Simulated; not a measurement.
# Calculated records

TbGa3: spectral function in the small cell's zone. The structure is cubic, space group Pm-3m (No. 221). Conventional cell: a = 4.285 Å, b = 4.285 Å, c = 4.285 Å, α = 90.00°, β = 90.00°, γ = 90.00°. Tb has 12 Ga at 3.03 Å nearest. Ga has 8 Ga at 3.03 Å and 4 Tb at 3.03 Å nearest. Farther neighbours are not listed. The calculation used DFT, LDA+U, plane-wave PAW, default files, scalar-relativistic, with cutoff 420 eV, 8×8×8 k-mesh, Fermi-Dirac occupations, smearing width 0.05 eV, collinear spin, photon energies (21.2, 100, 900, 1486.7, 8047.8) eV, gaussian fwhm 0.1 eV, lorentzian fwhm at zero 0.2 eV, lorentzian slope 0.03 eV per eV, sample temperature 20 K, light linear, analyser angle 30 deg from the beam (unpolarised) or the polarisation (linear), emission gaussian fwhm 0.8 eV, DOS k mesh 12×12×12, DOS method tetrahedron, spectral half width 0.08 eV, supercell matrix ([-1, 1, 1], [1, -1, 1], [1, 1, -1]), primitive lattice ([0.0, 2.1425, 2.1425], [2.1425, 0.0, 2.1425], [2.1425, 2.1425, 0.0]) Å, paw, starting moments 6 0 0 0 μB. The least gap of the main run, on its meshes and path is under 0.05 eV or none, the weight of the stored levels near the edges (6 eV each way at most) held by levels of under half a state is 74 %, in 22.0 levels a point and the strongest listed peak within 13 eV of the zero, at 1486.7 eV is 8.3 eV binding, mostly Tb 4f. The strongest listed peak within 13 eV of the zero, at 21.2 eV is 1.4 eV binding, mostly Tb 5d and the Tb 4f centre of the filled part is -7.61 eV (8.0 states an atom). It took 1 run, 61 s in all on 2 threads of Arm Neoverse V2, shared host (the runs of this entry). In TbGa3, 4 % of the unfolded weight of the stored levels near the edges (6 eV each way at most) lies in levels of weight 0.8 or more, which follow one band of the small cell, and 74 % in levels under 0.5; close or degenerate levels can share a band's weight without a visible splitting, and the cell has no clear gap on its mesh. At 21.2 eV the valence spectrum has its highest listed peaks within 10.8 eV at 0.3 eV (Tb 5d), 1.4 eV (Tb 5d), 3.8 eV (Tb 5d), 5.7 eV (Tb 5d) and 8.3 eV (Tb 4f). In doubt: a part-filled 4f shell, where there is one, can sit in one of many states, so energies may not be the lowest and differences between runs may mislead; derivatives with an open 4f shell can jump between states, which bears on forces and vibrations. The run is spin-polarised, with a total moment of 6.09 μB a cell (absolute 6.19). The program's warnings: filled band counts differ across k points, given moment on shells and open shell order search. At 1486.7 eV the valence spectrum has its highest listed peaks within 13 eV at 7.4 eV (Tb 4f) and 8.3 eV (Tb 4f), and the deeper Ga 3d line at 14.7 eV is higher still (without the spin–orbit splitting that a measurement shows). Band theory can't give the multiplets or the screened and unscreened peaks that open f shells show in photoemission, so the f part is a rough guide. Spin–orbit coupling is left out, which matters for the heavy atoms here.

```
Tb Ga
1.0
     4.28500    0.00000    0.00000
     0.00000    4.28500    0.00000
     0.00000    0.00000    4.28500
Tb Ga
1 3
Direct
  0.00000 0.00000 0.00000
  0.50000 0.50000 0.00000
  0.50000 0.00000 0.50000
  0.00000 0.50000 0.50000
```

[Logs are printed without paths, hosts, clocks, repeated set-up lines and the standing remarks that a program may print on its own settings, such as how far it seeks lower states.]

[Hosts, paths, dates, database ids (printed as entryN), source tags and the programs' standing remarks are cut or masked in the printed files.]

[Maps of the electrostatic potential energy from the program leave out the sawtooth potential of an applied field or a dipole correction, so their vacuum need not be flat; work functions include it.]
